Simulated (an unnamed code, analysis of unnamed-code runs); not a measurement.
# SiV (split vacancy) in C (Fd-3m), charge 0, part 2 of 2

Aim: the structure, spin and electronic states of SiV (split vacancy) in C (Fd-3m) with charge 0. The model is a cell of 64 host atoms with 2 C taken out and 1 Si put in.

unnamed code; plane-wave PAW DFT, PBE; relaxation and single points of a defect supercell.

So far. Step 2 (Geometry, PBE): Neighbours of the added atoms: Si63: C59 1.99, C37 1.99, C22 1.99 Å.

## 3. Levels and charges at this geometry

Level of this step: plane-wave PAW DFT, PBE; single point of a neutral defect supercell on the structure relaxed with PBE (unnamed code).

The relaxed structure is kept and the sampling changed to a 2×2×2 shifted mesh. This run also reports how far each state near the gap is spread, and the spin density at the nuclei.

The sampling is now a 2×2×2 shifted mesh.

q0_M2.point/input.yaml

```yaml
crystal:
  checkpoint: "../q0_M2.relax_smeared.run"
  host: checkpoint
basis:
  ecutwfc: 420
  xc_grid: 2
hamiltonian:
  xc: pbe
kpoints:
  mp_grid: { grid: [2, 2, 2], shift: [0.5, 0.5, 0.5] }
magnetization:
  spin_polarized: true
  initial_magnetization: 2
  spin_locking: { lock_magnetization: hard }
scf:
  occupations: { method: fermi_dirac, width: 0.01 }
  max_iter: 100
output:
  forces: true
  eigenvalues: true
  charged_corrections:
    epsilon: 5.85
    static_epsilon: 5.85
    defect_position: [0.4375, 0.4375, 0.5625]
  eigenstates: { localisation: true }
  populations: true
  efg: {}
  band_densities: [{ bands: [v1, v1] }, { bands: [c1, c1] }]
  write_density: true
  write_potential: true
  volumetric_format: npy
checkpoint:
  read: "../q0_M2.relax_smeared.run"
  write: "../q0_M2.point.run"
  compress: false
  write_wavefunctions: false
  write_every: 100000
```

Run with:

```sh
$ dft run input.yaml --threads 4 --pin off --max-ram 8478MiB --backend cpu --events-out ev --progress --plain --runs-dir out
```

Numbers of over 12 decimals in the logs are rounded to 6 here.

Output:

```text
[...]
Warning: the atoms were moved onto the symmetric positions of the space group found under crystal.symmetry.tolerance 1.0e-5 (fractional; [...]
Warning: at least one further symmetry operation maps every atom of the structure, as the run holds it, onto an atom to within 2.69e-5 (fractional), and is not used: no operation is sought that the atoms, as the run holds them, miss by more than 2.00e-5, [...]
Warning: checkpoint.read: the run can stay near the saved state's solution: 48 site(s) moved relative to the saved geometry (max |Δs| = 4.101e-6 fractional); [...]
crystal.checkpoint: the structure is that of <dir>, a `relax` run, at its step 5: its result, under pbe at a charge of 0 e; 63 atoms read, 0 with a starting moment; crystal.structure_sha256 for this input is
[...]
Crystal: 63 atoms, lattice volume = 364.472 Å³
Basis set: ecut = 420 eV, 7123 PW (Γ), exchange–correlation on 96×96×96 points (8 copies of the dense FFT grid, shifted against one another)
Bands: 190, of which v1, the nominal top of the filled ones, is band 126 counted from 1 (125 counted from 0)
Symmetry: 6 space group operations
[...]
k-points: 2 of 8 (time reversal used)
[...]
Starting moments: Σ|m| = 2 μB on 63 of 63 sites; this step starts from the density that it was given
[...]
iter 1 solved again at ethr=5.72e-5 eV; its pass at ethr=3.10e-3 eV (dr2=1.44e-1 eV) is discarded
[...]
SCF iter   8: F=-16180.089719 eV  HF=-16180.089719 eV  |F-HF|=1.16e-9  |Δ(HF+E_count)|=  9.97e-10  Δρ=4.34e-7 (↑3.04e-7 ↓4.34e-7)  dr2=2.05e-9  dr2_m=1.30e-10  M=2.000 μB ∫|m|=2.098 μB  ethr=5.21e-12  ⟨swp⟩=7.0  Hψ=3160  notcnv=0
SCF 1 converged in 8 iterations: F = -16180.089719 eV  dr2 = 2.05e-9
[...]
SCF converged after 8 iterations
Stability checked in part: among states of this total moment the steps that led to this state did not find it unstable. No probe was made; neither looks for a lower state of another moment (fixed_total_moment; see scf.lower_state_search)
Magnetization: 2.0000 μB (127.0000 up, 125.0000 down)
Absolute magnetization: 2.1015 μB (∫|ρ↑−ρ↓|, with the PAW one-centre terms)
[...]
Per-site moments (μB) at R_I (Å): [(0.00583851, 0.635321), (0.013484, 0.631772), (0.013484, 0.631772), [... 60 left out ...]
Free energy (F): -16180.089719 eV
[...]
Internal energy: -16180.089719 eV  (E = F + TS)
E sigma→0 (E₀):  -16180.089719 eV
Fermi energy:    13.508782 (↑ 15.648277, ↓ 13.074330) eV
[...]
--- Forces (eV/Å), atoms counted from 1 ---
  atom   1  C      0.04891054     0.04891054    -0.04891054
  atom   2  C      0.07867632     0.11489916    -0.05587816
  [... 4 atoms left out ...]
  atom   7  C      0.03651557    -0.04406378     0.04038024
  [... 4 atoms left out ...]
  atom  12  C      0.03819759     0.03819759     0.00609618
  [... 5 atoms left out ...]
  atom  18  C      0.04031958    -0.03665822    -0.04408113
  [... 3 atoms left out ...]
  atom  22  C      0.00603777    -0.03795397     0.03795397
  [... 3 atoms left out ...]
  atom  26  C      0.03819759    -0.00609618    -0.03819759
  [... 6 atoms left out ...]
  atom  33  C     -0.03665822     0.04031958    -0.04408113
  [... 3 atoms left out ...]
  atom  37  C     -0.03795397     0.00603777     0.03795397
  [... 3 atoms left out ...]
  atom  41  C     -0.00609618     0.03819759    -0.03819759
  [... 17 atoms left out ...]
  atom  59  C     -0.03795397    -0.03795397    -0.00603777
  [... 3 atoms left out ...]
  atom  63  Si    -0.00039454    -0.00039454     0.00039454
  max |Σ_I F_I| component: 1.19e-5 eV/Å
--- PAW observables at the nuclei: V_zz in 10²¹ V/m², potentials from the cell's mean, atoms counted from 1 ---
  [... 12 lines on atoms farther from the defect left out ...]
  atom   7  C  V_zz =    +0.296155   η = 0.3451   by run symmetry: allowed
            electrostatic potential = -419.164256 V   contact ρ = 866.407961 e/Å³   contact ρ_s (e/Å³): all electrons -0.009805, valence +0.001081
  [... 8 lines on atoms farther from the defect left out ...]
  atom  12  C  V_zz =    -1.157702   η = 0.2180   by run symmetry: allowed
[...]
atom  18  C  V_zz =    +0.296197   η = 0.3451   by run symmetry: allowed
[...]
atom  22  C  V_zz =    -1.158764   η = 0.2179   by run symmetry: allowed
[...]
atom  26  C  V_zz =    -1.157702   η = 0.2180   by run symmetry: allowed
[...]
atom  33  C  V_zz =    +0.296197   η = 0.3451   by run symmetry: allowed
[...]
atom  37  C  V_zz =    -1.158764   η = 0.2179   by run symmetry: allowed
[...]
atom  41  C  V_zz =    -1.157702   η = 0.2180   by run symmetry: allowed
[...]
atom  59  C  V_zz =    -1.158764   η = 0.2179   by run symmetry: allowed
[...]
atom  63  Si V_zz =    +1.000704   η = 0.0000   by run symmetry: allowed
[...]
--- Band table (eV) ---
[...]
[... further k-points left out ...]
--- Löwdin populations: 63 sites ---
  site symbol       q [e]    m [muB]
     0      C      3.9823     0.0093
     1      C      3.9807     0.0218
  [... 4 atoms left out ...]
     6      C      3.9788     0.0068
  [... 4 atoms left out ...]
    11      C      4.1679     0.2404
  [... 5 atoms left out ...]
    17      C      3.9788     0.0068
  [... 3 atoms left out ...]
    21      C      4.1679     0.2403
  [... 3 atoms left out ...]
    25      C      4.1679     0.2404
  [... 6 atoms left out ...]
    32      C      3.9788     0.0068
  [... 3 atoms left out ...]
    36      C      4.1679     0.2403
  [... 3 atoms left out ...]
    40      C      4.1679     0.2404
  [... 17 atoms left out ...]
    58      C      4.1679     0.2403
  [... 3 atoms left out ...]
    62     Si      3.0931    -0.0646
  spilling = 0.003781 (of n_electrons = 252.000000)
--- Band densities, each state counted as filled ---
  window                                       electrons  max residual (eV)  cut levels
  bands: [v1, v1]                    1.000000 + 1.000000             4.4e-4           2
  bands: [c1, c1]                    1.000000 + 1.000000             4.2e-4           2
```

Run time: 33 s. Hardware: 4 threads of Arm Neoverse V2, shared host; peak memory 1.5 GiB; 99 s of CPU time.

In the SCF lines HF is the Harris–Foulkes energy and dr2 the Hartree energy of the density residual, in eV; the loop may stop once dr2 is under the threshold and the program's other checks hold. Hψ counts applications of the Hamiltonian.

Under PBE at a 2×2×2 shifted mesh the largest force component on this structure is 0.15 eV/Å, so it isn't at rest in these settings.

From eigenstates.tsv, first k-point; energies on the run's zero. The participation number counts the atoms that a state is spread over, of 63; bands count from 0.

| spin | band | energy (eV) | occupation | participation | largest share on | share |
| --- | --- | --- | --- | --- | --- | --- |
| down | 119 | 11.270 | 1.00 | 56.7 | C27 | 0.02 |
| down | 120 | 11.358 | 1.00 | 52.2 | Si63 | 0.04 |
| down | 121 | 11.922 | 1.00 | 19.3 | C12 | 0.12 |
| down | 122 | 12.045 | 1.00 | 51.5 | C24 | 0.03 |
| down | 123 | 12.256 | 1.00 | 21.3 | Si63 | 0.12 |
| down | 124 | 12.294 | 1.00 | 57.9 | C18 | 0.03 |
| down | 125 | 13.410 | 0.00 | 11.5 | C12 | 0.19 |
| down | 126 | 14.054 | 0.00 | 14.5 | C22 | 0.12 |
| down | 127 | 18.159 | 0.00 | 58.8 | Si63 | 0.03 |
| down | 128 | 18.176 | 0.00 | 59.7 | C17 | 0.02 |
| down | 129 | 18.237 | 0.00 | 58.6 | C1 | 0.02 |
| up | 121 | 11.680 | 1.00 | 25.0 | C12 | 0.10 |
| up | 122 | 11.940 | 1.00 | 47.2 | C22 | 0.03 |
| up | 123 | 11.985 | 1.00 | 30.7 | Si63 | 0.08 |
| up | 124 | 12.247 | 1.00 | 56.8 | C8 | 0.03 |
| up | 125 | 12.910 | 1.00 | 13.2 | C12 | 0.17 |
| up | 126 | 13.607 | 1.00 | 17.8 | C22 | 0.11 |
| up | 127 | 18.119 | 0.00 | 56.2 | Si63 | 0.04 |
| up | 128 | 18.135 | 0.00 | 59.7 | C17 | 0.02 |
| up | 129 | 18.202 | 0.00 | 59.4 | C1 | 0.02 |
| up | 130 | 18.345 | 0.00 | 44.7 | Si63 | 0.08 |
| up | 131 | 18.428 | 0.00 | 62.0 | C13 | 0.02 |

Under PBE at the first k-point of a 2×2×2 shifted mesh, the highest filled state is spin up, spread over 18 of 63 atoms, and the lowest empty one, 0.20 eV below it, is spin down, spread over 12 of 63 atoms.

Valence electrons by atom (Löwdin), nearest atoms first, with the excess over far atoms of the same element, which can also hold differences between inequivalent host sites (the log counts sites from 0):

| atom | distance from the centre (Å) | electrons | excess |
| --- | --- | --- | --- |
| Si63 | 0.01 | 3.093 | - |
| C37 | 1.98 | 4.168 | 0.186 |
| C22 | 1.99 | 4.168 | 0.186 |
| C12 | 1.99 | 4.168 | 0.186 |
| C59 | 2.00 | 4.168 | 0.186 |
| C41 | 2.00 | 4.168 | 0.186 |
| C26 | 2.00 | 4.168 | 0.186 |
| C33 | 2.67 | 3.979 | -0.003 |

The largest moments in the atoms' spheres: C41 0.11, C26 0.11, C12 0.11, C59 0.11, C37 0.11, C22 0.11 μB.

Contact couplings A = (2/3) μ0 ge μB gN μN ρs / (2S h), for each element's most abundant magnetic isotope:

| atom | isotope | distance from the centre (Å) | contact spin density (e/Å³) | A (MHz) |
| --- | --- | --- | --- | --- |
| Si63 | 29Si | 0.01 | -0.844 | 55.6 |
| C12 | 13C | 1.99 | 0.433 | 36.0 |
| C26 | 13C | 2.00 | 0.433 | 36.0 |
| C41 | 13C | 2.00 | 0.433 | 36.0 |
| C22 | 13C | 1.99 | 0.432 | 36.0 |
| C37 | 13C | 1.98 | 0.432 | 36.0 |
| C59 | 13C | 2.00 | 0.432 | 36.0 |
| C9 | 13C | 4.44 | 0.0818 | 6.8 |
| C16 | 13C | 4.45 | 0.0818 | 6.8 |
| C32 | 13C | 4.45 | 0.0818 | 6.8 |

Spin density in the ac plane at fractional y = 0.437, through the centre, with atoms of C and Si within 0.45 Å of it.

Ten even steps from '_' (-0.01 e/Å³) to '@' (0.16 e/Å³), each cell a mean:
```
....____________________________________
....____________________________________
________________________________________
__________......________________________
________::##**::________________________
________--@@%%--..______________________
________::++++::________________________
__________......________________________
________________________________________
____________________........____________
____________________--++++::____________
____________________--%%@@==____________
____________________::++**::____________
______________________....______________
________________________________________
________________________________....____
________________________________....____
________________________________....____
________________________________________
....____________________________________
```
Columns run along a (7.1 Å), rows up along c (7.1 Å). Atoms in or near the plane, at fractional coordinates: C at (0.12, 0.37), C at (0.38, 0.13), C at (0.13, 0.87), C at (0.00, 0.50), C at (0.88, 0.13), C at (0.63, 0.88), C at (0.88, 0.63), C at (0.50, 0.00), C at (0.75, 0.26), Si at (0.44, 0.56).

Valence density in the ac plane at fractional y = 0.437, through the centre, with atoms of C and Si within 0.45 Å of it. It is the smooth field of the valence electrons, not physical close to the nuclei.

Ten even steps from '_' (0.1 e/Å³) to '@' (1.6 e/Å³), each cell a mean:
```
%%%%**--..____..::++@@@@**--..____..::++
++%%@@##--..____..::++%%@@##==..____..::
::**@@@@**--..______::++%%@@##--..____..
..--**@@@@++::..____..::++%%@@##--..____
__..--++%%##==::______..::++%%@@**--..__
____..::==**==::......__..::++%%@@**--..
..______::------::......__..::++%%@@**--
--..______..::::____....______::**%%@@**
**--..______....____....______..--**@@@@
@@**--..____....____::::..______..--**@@
@@@@**--..__......::------::..____..--**
**@@%%**--..__......::==**++--..____..--
--**@@@@**::..______..==##%%**--..____..
..--**@@@@**--..______::++%%@@**--..____
__..--**@@%%**::..____..::**@@@@**--..__
____..--**@@@@**--..____..--**@@@@**--..
..____..--**@@@@**--..____..::++%%%%**--
--..____..--**%%@@**--..____..::**%%@@**
**--..____..--**@@@@**--..____..--**@@@@
@@**--..____..--**@@@@**--..____..--**@@
```
Columns run along a (7.1 Å), rows up along c (7.1 Å). Atoms in or near the plane, at fractional coordinates: C at (0.12, 0.37), C at (0.38, 0.13), C at (0.13, 0.87), C at (0.00, 0.50), C at (0.88, 0.13), C at (0.63, 0.88), C at (0.88, 0.63), C at (0.50, 0.00), C at (0.75, 0.26), Si at (0.44, 0.56).

Electrostatic potential energy in the ac plane at fractional y = 0.437, through the centre, with atoms of C and Si within 0.45 Å of it. With pseudopotentials it is smooth inside the atoms' cores, unlike the true potential.

Ten even steps from '0' (-31 eV) to '9' (14 eV), each cell a mean:
```
36789999843677999984
76237999987623799998
95016899999612689999
97556689999866547999
99875379999997304899
99986589889998536779
99999886336899875237
89999972002799995127
57999961001699997555
05899972002799999872
36789997447888999984
75248999889756899998
85127899999745789999
97555589999876547999
99872158999997105899
99984267899998436789
99998752389999875238
89999851278999985127
57999975555799997555
05899998720589999872
```
Columns run along a (7.1 Å; values clipped at the 3rd and 97th percentile), rows up along c (7.1 Å). Atoms in or near the plane, at fractional coordinates: C at (0.12, 0.37), C at (0.38, 0.13), C at (0.13, 0.87), C at (0.00, 0.50), C at (0.88, 0.13), C at (0.63, 0.88), C at (0.88, 0.63), C at (0.50, 0.00), C at (0.75, 0.26), Si at (0.44, 0.56).

From the caveats of place-levels on the PBE run of this state at a 2×2×2 shifted mesh, each cut to its opening words:

- charge 0 (2 μB): its moments are held at its close (magnetization.spin_locking), by a field of 0.098 eV a Bohr magneton, and its energy and levels are of the state that this [...]

## 4. Results

- charge: 0
- total moment: 2.00 μB, locked in the input
- energy gained in the first finished relaxation of this state as set up: 4.63 eV, from the start as set up
- largest displacement from the places given at the start: 0.11 Å
- atoms nearest to the centre: Si 0.01, C 1.98, C 1.99, C 1.99, C 2.00, C 2.00, C 2.00 Å
- highest filled state at the first k-point: spin up, spread over 18 of 63 atoms
- lowest empty state at the first k-point: 0.20 eV below it, spin down, spread over 12 of 63 atoms
- largest contact hyperfine coupling: 56 MHz (29Si, Si63)

At charge 0 the cell relaxes by 4.63 eV from its start (a figure that depends in part on that start) in its first finished relaxation; after the last one (PBE) atoms stand up to 0.11 Å from the places given at the start; at the first k-point the highest filled state is spread over 18 of 63 atoms and the lowest empty one lies 0.20 eV below it. place-levels (PBE) holds charge 0 at 2 μB, and puts (0/−1) at 0.79 eV above the valence top, with a gap of 4.13 eV. The energy fell by 4.626 eV from the randomly displaced start; against the sites as typed, C41 ends farthest off, by 0.11 Å, once the mean shift is taken out. Limits: the images are only 7.1 Å apart; PBE makes the gap too small and tends to spread out bound carriers; force components of up to 0.15 eV/Å remain in a run at the final settings.

[Logs are printed without paths, hosts, clocks, repeated set-up lines and the standing remarks that a program may print on its own settings, such as how far it seeks lower states.]

[Hosts, paths, dates, database ids (printed as entryN), source tags and the programs' standing remarks are cut or masked in the printed files.]

[A defect's name tells the site on which it was built; relaxed atoms can leave that site.]

[For some hosts the program warned that the k-mesh of the response run may be too coarse for force constants and the static dielectric constant; such warnings are not shown here.]
